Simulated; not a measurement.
# TiO2 (Anatase, I4_1/amd): ε0 along the axis against volume, fitted and tested on a withheld row

System: TiO2 (Anatase, I4_1/amd), 4 O and 2 Ti in the cell. From the study “Phonons of TiO2 (Anatase, I4_1/amd) against volume”.

Method: DFT LDA, scalar-relativistic, plane waves, PAW; PAW set soft_1. Settings shared by all rows: cutoff 420 eV. The PAW files were made for PBE; the program adapts parts of them to the functional of the run, but their partial waves stay those of PBE, an approximation that was not tested in this session. Only the zone centre was solved, so an instability at another wavevector cannot show here.

Each row is one cell with its response, relaxed at fixed volume as far as symmetry leaves anything free; energies are extrapolated to zero smearing, and E0 is that at rest; the axis is the Cartesian z axis of the cell; shape and atoms are relaxed in each cell where symmetry leaves them free.

Results; the value marked ? is withheld:

| volume (Å³/atom) | ε0 along the axis |
| --- | --- |
| 9.9219 | 21.17 |
| 10.142 | 22.19 |
| 10.363 | 23.30 |
| 10.583 | 24.50 |
| 10.804 | 25.81 |
| 10.914 | 26.51 |
| 11.024 | 27.24 |
| 11.245 | 28.84 |
| 11.465 | 30.64 |
| 11.686 | ? |

Q: What ε0 along the axis should the row at volume = 11.686 Å³/atom hold? Fit a suitable law to the other rows.

**Law.** No simple law fixes how ε0 follows the volume; over a few percent its logarithm is smooth, so a cubic in u = ln(V/10.914) is fitted. In symbols, ln ε0 = c0 + c1 u + c2 u² + c3 u³.

**Fit.** Least squares on 9 rows gives c0 = 3.2774, c1 = 2.6911, c2 = 4.4846 and c3 = 10.6715.

| volume (Å³/atom) | ln ε0 | computed | fit | computed − fit |
| --- | --- | --- | --- | --- |
| 9.9219 | 3.0526 | 21.17 | 21.167 | 0.003 |
| 10.142 | 3.0996 | 22.19 | 22.196 | -0.006 |
| 10.363 | 3.1485 | 23.30 | 23.302 | -0.002 |
| 10.583 | 3.1987 | 24.50 | 24.495 | 0.005 |
| 10.804 | 3.2508 | 25.81 | 25.806 | 0.004 |
| 10.914 | 3.2775 | 26.51 | 26.507 | 0.003 |
| 11.024 | 3.3047 | 27.24 | 27.244 | -0.004 |
| 11.245 | 3.3618 | 28.84 | 28.849 | -0.009 |
| 11.465 | 3.4223 | 30.64 | 30.634 | 0.006 |

At u = 0 the slope d ln ε0 / d ln V is 2.69, so ε0 rises as the cell expands.

**Prediction.** At volume = 11.686 Å³/atom, the fit gives ln ε0 = 3.4857, so the law predicts 32.645. The computed value is 32.66, 0.015 above the prediction (under 0.1 % of it). The row lies beyond the fitted rows, so this is an extrapolation.

Measured cost of this study's runs, whether or not they are used above (LDA, TiO2, 6 atoms, cutoff 420 eV), all on 4 threads of Intel Xeon Platinum 8375C at 2.90GHz (Ice Lake), shared host:

| run | k-mesh | runs | wall time |
| --- | --- | --- | --- |
| cell relaxation | 10×10×10 | 1 | 18 s |
| cell relaxation | 12×12×12 | 10 | 8.2 to 38 s each |
| DFPT phonons and Raman tensors | 12×12×12 | 1 | 11 min |
| DFPT phonons | 12×12×12 | 9 | 5.4 to 7 min each |

[Hosts, paths, dates, database ids (printed as entryN), source tags and the programs' standing remarks are cut or masked in the printed files.]
